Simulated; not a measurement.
## Pd3PbC (Pm-3m): a soft mode frozen in

Aim: this structure of Pd3PbC (Pm-3m) is to be tested for unstable modes, and one is followed downhill.

Program: an electronic-structure code. Level of theory: DFT PBEsol, scalar-relativistic, plane waves, PAW; PAW set soft_1. Results are calculated unless marked as measured.

Report form: the programs' logs are mostly left out.

## Step 1: Set-up

Symmetry: Pm-3m, No. 221, cubic system. The conventional cell has a = 4.221 Å, b = 4.221 Å, c = 4.221 Å, α = 90.00°, β = 90.00°, γ = 90.00°. Nearest to Pd lie 2 C at 2.11 Å and 8 Pd at 2.98 Å and 4 Pb at 2.98 Å. Pb has 12 Pd at 2.98 Å nearest. C has 6 Pd at 2.11 Å nearest. Farther neighbours are not listed.

Structure file:

```cif
data_structure
_symmetry_space_group_name_H-M 'P 1'
_symmetry_Int_Tables_number 1
_cell_length_a 4.2209
_cell_length_b 4.2209
_cell_length_c 4.2209
_cell_angle_alpha 90.000
_cell_angle_beta 90.000
_cell_angle_gamma 90.000
_cell_volume 75.20
loop_
_atom_site_label
_atom_site_type_symbol
_atom_site_fract_x
_atom_site_fract_y
_atom_site_fract_z
_atom_site_occupancy
Pd1 Pd 0.00000 0.50000 0.50000 1
Pd2 Pd 0.50000 0.50000 0.00000 1
Pd3 Pd 0.50000 0.00000 0.50000 1
Pb4 Pb 0.00000 0.00000 0.00000 1
C5 C 0.50000 0.50000 0.50000 1
```

## Step 2: Response at finite wavevector

The cell comes from relaxations at this level that are not shown. Stability and thermal properties need the whole zone. Linear response on a 4×4×4 q mesh gives force constants as far as a supercell of that size would.

input.yaml

```yaml
crystal:
  lattice:
    - [4.2208841651, 0.0, 0.0]
    - [0.0, 4.2208841651, 0.0]
    - [0.0, 0.0, 4.2208841651]
  atoms:
    - { symbol: Pd, position: [0.0, 0.5, 0.5] }
    - { symbol: Pd, position: [0.5, 0.5, 0.0] }
    - { symbol: Pd, position: [0.5, 0.0, 0.5] }
    - { symbol: Pb, position: [0.0, 0.0, 0.0] }
    - { symbol: C, position: [0.5, 0.5, 0.5] }
kpoints:
  mp_grid: { grid: [8, 8, 8] }
hamiltonian:
  xc: pbesol
  pseudopotentials: { kind: paw, paw: { folder: soft_1 }, xc_functional: pbe }
scf:
  occupations: { method: methfessel_paxton, width: 0.2 }
output:
  eigenvalues: true
phonons:
  method: dfpt
  qmesh: [4, 4, 4]
  temperatures: { t_max: 1000, t_step: 50 }
  qpath:
    path:
      - [[0.0, 0.0, 0.0], [0.0, 0.5, 0.0], [0.5, 0.5, 0.0], [0.0, 0.0, 0.0], [0.5, 0.5, 0.5], [0.0, 0.5, 0.0]]
      - [[0.5, 0.5, 0.5], [0.5, 0.5, 0.0]]
    npoints: 10
```

Run with:

```console
$ dft run input.yaml --threads 4 --pin off --max-ram 10240MiB --backend cpu --events-out ev --progress --plain --runs-dir out
```

Wall time 21 min (4 threads of Arm Neoverse V2, shared host); peak memory 3.9 GiB; 84 min of CPU time.

Numbers from this step:

```
volume per atom                                         : 15.04 Å³
gap on the k-mesh                                       : 0 eV
sum-rule residual before enforcement                    : 7.76e-5 eV/Å²
lowest frequency on the path                            : -62.50 cm⁻¹
point group                                             : m-3m
highest frequency on the path or at a solved wavevector : 553.1 cm⁻¹
highest optical mode at the zone centre (no LO-TO term) : 305.9 cm⁻¹
lowest optical zone-centre mode                         : -31.44 cm⁻¹
lowest mode on the q mesh (acoustic modes at Γ apart)   : -53 cm⁻¹
```

Frequencies (cm⁻¹) solved at each irreducible wavevector; negative means imaginary. Frequencies by wavevector, by row:

| q in reciprocal lattice units | star | mode 1 | mode 2 | mode 3 | mode 4 | mode 13 | mode 14 | mode 15 |
| --- | --- | --- | --- | --- | --- | --- | --- | --- |
| 0 0 0 | 1 | -31.4 | -31.4 | -31.4 | 0 | 305.9 | 305.9 | 305.9 |
| 0 0 0.25 | 6 | -42.3 | -42.3 | 32.3 | 45.5 | 326.2 | 326.2 | 448.2 |
| 0 0 -0.5 | 3 | 28.2 | 36 | 36 | 56.9 | 336.3 | 336.3 | 522.3 |
| 0 0.25 0.25 | 12 | -53 | -48.6 | 13.3 | 44.6 | 328.2 | 435.4 | 466.6 |
| 0 0.25 -0.5 | 12 | -27.3 | 31.2 | 35 | 38.4 | 339.2 | 459.7 | 532 |
| 0 -0.5 -0.5 | 3 | -31.2 | -31.2 | 22.4 | 22.4 | 354.3 | 541.5 | 541.5 |
| 0.25 0.25 0.25 | 8 | -49.6 | -9 | -9 | 39 | 434.9 | 466.3 | 466.3 |
| 0.25 0.25 -0.5 | 12 | -3.4 | 4.7 | 21.7 | 45.1 | 461.7 | 468.5 | 537.2 |
| 0.25 -0.5 -0.5 | 6 | 11.6 | 11.6 | 28.4 | 53.6 | 474.5 | 544.5 | 544.5 |
| -0.5 -0.5 -0.5 | 1 | 22.8 | 22.8 | 22.8 | 74.6 | 553.1 | 553.1 | 553.1 |

Interpolated from a 4×4×4 q mesh. Phonon branches along the path, in cm⁻¹:

| point | branch 1 | branch 2 | branch 3 | branch 4 | branch 12 | branch 13 | branch 14 | branch 15 |
| --- | --- | --- | --- | --- | --- | --- | --- | --- |
| Γ | -31 | -31 | -31 | 0 | 97 | 306 | 306 | 306 |
| halfway | -42 | -42 | 32 | 46 | 127 | 326 | 326 | 448 |
| X | 28 | 36 | 36 | 57 | 138 | 336 | 336 | 522 |
| halfway | -27 | 31 | 35 | 38 | 148 | 339 | 460 | 532 |
| M | -31 | -31 | 22 | 22 | 162 | 354 | 542 | 542 |
| halfway | -53 | -49 | 13 | 45 | 133 | 328 | 435 | 467 |
| Γ | -31 | -31 | -31 | 0 | 97 | 306 | 306 | 306 |
| halfway | -50 | -9 | -9 | 39 | 157 | 435 | 466 | 466 |
| R | 23 | 23 | 23 | 75 | 212 | 553 | 553 | 553 |
| halfway | -3 | 5 | 22 | 45 | 173 | 462 | 468 | 537 |
| X | 28 | 36 | 36 | 57 | 138 | 336 | 336 | 522 |
| jump to R | 23 | 23 | 23 | 75 | 212 | 553 | 553 | 553 |
| halfway | 12 | 12 | 28 | 54 | 192 | 474 | 544 | 544 |
| M | -31 | -31 | 22 | 22 | 162 | 354 | 542 | 542 |

Symmetry leaves 10 wavevectors to solve. The lowest mode among them, the acoustic zeros apart, lies at q = (0, 0.25, 0.25) and is imaginary, 53.0i cm⁻¹, so the energy falls along it. Between them the interpolated path dips to 63i cm⁻¹.

## Step 3: The mode frozen in, largest atomic shift 0 Å

The mode followed lies at Γ with frequency 31.4i cm⁻¹ and is 3-fold degenerate, one of the unstable modes though not the softest. At small amplitude the distorted cell has space group no. 38 by a symmetry search on the positions. The undistorted cell that holds it gives the zero of energy on the same k mesh.

input.yaml, the sections that differ from step 2:

```yaml
output:
  forces: true
  stress: true
  eigenvalues: true
# crystal, kpoints, hamiltonian, scf: as in step 2
# phonons: removed
```

It took 1.6 s on 4 threads; peak memory 0.48 GiB.

Numbers from this step:

```yaml
pressure: -2.04e-4 GPa
energy_from_the_undistorted_cell: 0 meV/atom
```

The run ends at a pressure of 0.00 GPa.

## Step 4: The mode frozen in, largest atomic shift 0.04 Å

The atoms are moved along the unstable eigenvector, the largest shift by 0.04 Å, with the cell fixed.

input.yaml, the sections that differ from step 3:

```yaml
crystal:
  lattice:
    - [4.2208841651, 0.0, 0.0]
    - [0.0, 4.2208841651, 0.0]
    - [0.0, 0.0, 4.2208841651]
  atoms:
    - { symbol: Pd, position: [0.0, 0.4984864574, 0.4984864574] }
    - { symbol: Pd, position: [0.5, 0.4984864574, 0.0032881221] }
    - { symbol: Pd, position: [0.5, 0.0032881221, 0.4984864574] }
    - { symbol: Pb, position: [0.0, -0.0005225174, -0.0005225174] }
    - { symbol: C, position: [0.5, 0.50670103, 0.50670103] }
# kpoints, hamiltonian, scf, output: as in step 3
```

Wall time 7.2 s (4 threads); peak memory 0.57 GiB.

This step gave:

| Quantity | Value |
| --- | --- |
| pressure | 0.007932 GPa |
| energy from the undistorted cell | -0.023 meV/atom |

The energy, extrapolated to zero smearing, is -0.02 meV/atom against the undistorted cell.

The run ends at a pressure of 0.01 GPa, with forces up to 0.0057 eV/Å.

## Step 5: Energy along the mode, all amplitudes (two of the runs are shown above)

An imaginary frequency means negative curvature, so the energy should fall and then rise again as anharmonic terms take over.

Numbers from this step:

```yaml
depth_at_the_lowest_point_sampled: 0.023 meV/atom
largest_atomic_shift_at_that_point: 0.04 Å
```

Table of energy from the parent by largest atomic shift:

| largest atomic shift (Å) | energy from the parent (meV/atom) |
| --- | --- |
| 0.0000 | 0 |
| 0.0400 | -0.023 |
| 0.0800 | -0.003 |
| 0.1400 | 0.635 |
| 0.2200 | 4.34 |

Displacement at unit largest shift by atom:

| atom | x (Å) | y (Å) | z (Å) | size |
| --- | --- | --- | --- | --- |
| Pd1 | 0.000 | -0.160 | -0.160 | 0.226 |
| Pd2 | 0.000 | -0.160 | 0.347 | 0.382 |
| Pd3 | 0.000 | 0.347 | -0.160 | 0.382 |
| Pb4 | 0.000 | -0.055 | -0.055 | 0.078 |
| C5 | 0.000 | 0.707 | 0.707 | 1.000 |

The lowest of the steps tried is at 0.04 Å, 0.023 meV/atom below the parent; the bottom of the well need not coincide with a step.

## Step 6: Relaxing from the distorted cell

Starting from the lowest point found, all atoms and the cell are let go, so that strain and other modes of the same symmetry can join in.

input.yaml, as its differences from that of step 4:

```diff
@@ -22 +22,6 @@
   eigenvalues: true
+relax:
+  adjacent_minimum: "off"
+  f_tol: 0.002
+  max_steps: 120
+  cell: { stress_tol: 0.03 }
```

Wall time 62 s (4 threads); peak memory 0.62 GiB; 4 min of CPU time.

The steps of the relaxation:

| step | energy less that of the first step (eV) | largest force component (eV/Å) | pressure (GPa) | volume (Å³) |
| --- | --- | --- | --- | --- |
| 1 | 0.0000 | 0.0055 | 0.01 | 75.20 |
| 2 | 0.0000 | 0.0031 | 0.00 | 75.20 |
| 3 | 0.0000 | 0.0058 | 0.02 | 75.19 |
| 4 | 0.0000 | 0.0058 | -0.02 | 75.21 |
| 5 | 0.0000 | 0.0050 | -0.03 | 75.21 |
| 6 | -0.0001 | 0.0029 | -0.02 | 75.21 |
| 7 | -0.0001 | 0.0009 | 0.00 | 75.21 |
| 8 | -0.0001 | 0.0002 | 0.00 | 75.21 |
| 9* | -0.0001 | 0.0002 | 0.00 | 75.21 |

Relaxation steps marked * repeat the geometry before them on a plane-wave basis chosen anew for their cell, so energy and pressure can jump there.

The run keeps the 4 symmetry operations that it works with, so distortions that break them were not tested.

| conventional cell, symmetrised | before | after | change |
| --- | --- | --- | --- |
| a (Å) | 4.221 | 4.216 | -0.1 % |
| b (Å) | 5.969 | 5.985 | +0.3 % |
| c (Å) | 5.969 | 5.961 | -0.1 % |
| volume (Å³/atom) | 15.04 | 15.04 | +0.0 % |

The atoms that moved most (Å, as changes of fractional coordinates times the final cell):

| atom | dx | dy | dz | length |
| --- | --- | --- | --- | --- |
| C5 | 0.000 | 0.019 | 0.019 | 0.027 |
| Pd2 | 0.000 | -0.012 | 0.009 | 0.015 |
| Pd3 | 0.000 | 0.009 | -0.012 | 0.015 |
| Pd1 | 0.000 | -0.009 | -0.009 | 0.012 |
| Pb4 | 0.000 | -0.008 | -0.008 | 0.011 |

The relaxed structure:

```cif
data_structure
_symmetry_space_group_name_H-M 'P 1'
_symmetry_Int_Tables_number 1
_cell_length_a 4.2162
_cell_length_b 4.2236
_cell_length_c 4.2236
_cell_angle_alpha 90.223
_cell_angle_beta 90.000
_cell_angle_gamma 90.000
_cell_volume 75.21
loop_
_atom_site_label
_atom_site_type_symbol
_atom_site_fract_x
_atom_site_fract_y
_atom_site_fract_z
_atom_site_occupancy
Pd1 Pd 0.00000 0.49646 0.49646 1
Pd2 Pd 0.50000 0.49571 0.00532 1
Pd3 Pd 0.50000 0.00532 0.49571 1
Pb4 Pb 0.00000 0.99764 0.99764 1
C5 C 0.50000 0.51131 0.51131 1
```

Numbers from this step:

- pressure: -0.001796 GPa

The distorted start has space group Amm2; the relaxation ends in Amm2.

## Step 7: The new phase in its own primitive cell

The relaxed structure is symmetrised, reduced to its primitive cell and relaxed tightly, as its phonons need.

input.yaml, the sections that differ from step 6:

```yaml
crystal:
  lattice:
    - [4.2162238628, 0.0, 0.0]
    - [0.0, 2.9923037527, 2.9806945901]
    - [0.0, -2.9923037527, 2.9806945901]
  atoms:
    - { symbol: Pd, position: [0.0, 0.4964635811, 0.4964635811] }
    - { symbol: Pd, position: [0.5, 0.4957142888, 0.0053174231] }
    - { symbol: Pd, position: [0.5, 0.0053174231, 0.4957142888] }
    - { symbol: Pb, position: [0.0, 0.9976389251, 0.9976389251] }
    - { symbol: C, position: [0.5, 0.5113053314, 0.5113053314] }
relax:
  adjacent_minimum: "off"
  f_tol: 0.001
  max_steps: 60
  cell: { stress_tol: 0.01 }
# kpoints, hamiltonian, scf, output: as in step 6
```

Run time: 17 s. Hardware: 4 threads; peak memory 0.61 GiB.

Little changed from the start: no atom moved by 0.005 Å and no cell edge by 0.1 %.

Numbers from this step:

```yaml
pressure: -0.001798 GPa
```

The largest force component left is 0.35 meV/Å and the pressure is -0.002 GPa, within the tolerances set. The cell now holds 15.04 Å³/atom.

## Step 8: Modes of the new phase

A relaxed structure may still be a saddle point, so its zone-centre modes are computed. No field response is asked, since the mesh shows no gap.

input.yaml, as its differences from that of step 7:

```diff
@@ -19,9 +19,4 @@
 output:
-  forces: true
-  stress: true
   eigenvalues: true
-relax:
-  adjacent_minimum: "off"
-  f_tol: 0.001
-  max_steps: 60
-  cell: { stress_tol: 0.01 }
+phonons:
+  method: dfpt
```

Run time: 2.9 min. Hardware: 4 threads; peak memory 1.8 GiB.

This step gave:

| Item | Value |
| --- | --- |
| sum-rule residual before enforcement | 2.15e-5 eV/Å² |
| point group | mm2 |
| highest optical mode at the zone centre (no LO-TO term) | 320.4 cm⁻¹ |
| lowest optical zone-centre mode | 19.7 cm⁻¹ |

Patterns of degenerate modes are one choice out of their space. The modes at Γ (shares of kinetic energy by element, %):

| mode | frequency (cm⁻¹) | symmetry | Pd % | Pb % | C % |
| --- | --- | --- | --- | --- | --- |
| 1 | 0.0 | acoustic | 59 | 38 | 2 |
| 2 | 0.0 | acoustic | 59 | 38 | 2 |
| 3 | 0.0 | acoustic | 59 | 38 | 2 |
| 4 | 19.7 | B1 | 74 | 4 | 22 |
| 5 | 42.9 | B2 | 75 | 6 | 19 |
| 6 | 50.0 | A1 | 74 | 8 | 18 |
| 7 | 69.4 | B2 | 99 | 0 | 0 |
| 8 | 69.6 | A2 | 100 | 0 | 0 |
| 9 | 71.6 | A1 | 99 | 1 | 0 |
| 10 | 98.3 | B1 | 42 | 57 | 0 |
| 11 | 98.4 | B2 | 44 | 55 | 1 |
| 12 | 101.7 | A1 | 46 | 52 | 1 |
| 13 | 311.5 | B1 | 25 | 0 | 75 |
| 14 | 318.9 | B2 | 22 | 0 | 77 |
| 15 | 320.4 | A1 | 21 | 0 | 78 |

Displacements in mode 4 (19.7 cm⁻¹), the largest set to 1:
```
Pd1  0.53  0.00  0.00
Pd2 -0.22  0.00  0.00
Pd3 -0.22  0.00  0.00
Pb4 -0.10  0.00  0.00
C5   1.00  0.00  0.00
```

Displacements in mode 9 (71.6 cm⁻¹), the largest set to 1:
```
Pd1  0.00  0.00  1.00
Pd2  0.00 -0.37 -0.57
Pd3  0.00  0.37 -0.57
Pb4  0.00  0.00  0.09
C5   0.00  0.00 -0.28
```

Before it was imposed, the acoustic sum rule was missed by 2.1e-5 eV/Å². Small misses are needed for a sound result but don't prove that mesh and cutoff are converged. The lowest optical mode is real, 19.7 cm⁻¹.

## Step 9: Outcome

```json
{
  "unstable mode of the parent": "q = (0, 0, 0), 31i cm⁻¹",
  "depth at the lowest point sampled": "0.023 meV/atom",
  "largest atomic shift at that point": "0.04 Å",
  "space group reached (within 0.01 Å)": "Amm2",
  "energy gained over the parent (first relaxation, on the mesh of the frozen mode)": "0.0553 meV/atom",
  "volume per atom, phase reached": "15.0 Å³",
  "lowest optical zone-centre mode, phase reached": "19.7 cm⁻¹",
  "highest optical mode at the zone centre (no LO-TO term), phase reached": "320 cm⁻¹"
}
```

**Reading.** Along this mode the structure falls into Amm2, 0.0553 meV/atom below the parent. At the parent's cell the well is 0.023 meV/atom deep on the steps tried, with its lowest point at a shift of 0.04 Å. Relaxing atoms and cell changes the gain by +0.03 meV/atom against the lowest step (energies at zero smearing). The new phase has no imaginary mode at the zone centre of its cell; other wavevectors were not checked. How so shallow a well moves with the k mesh was not tested. Of the 4 patterns followed to their end from this parent, this one ends 1.10 meV/atom above the lowest, Pmma. Each path keeps the symmetry of its pattern, so a lower phase may lie along a pattern not tried. With no gap, or one that is small against the smearing, the frequencies hang on the k mesh and the smearing, most of all near Kohn anomalies. Spin-orbit coupling is left out, which can matter for the heavy elements here. The PAW files were made for PBE and serve the other functionals too.

[Logs are printed without paths, hosts, clocks, repeated set-up lines and the standing remarks that a program may print on its own settings, such as how far it seeks lower states.]

[Hosts, paths, dates, database ids (printed as entryN), source tags and the programs' standing remarks are cut or masked in the printed files.]
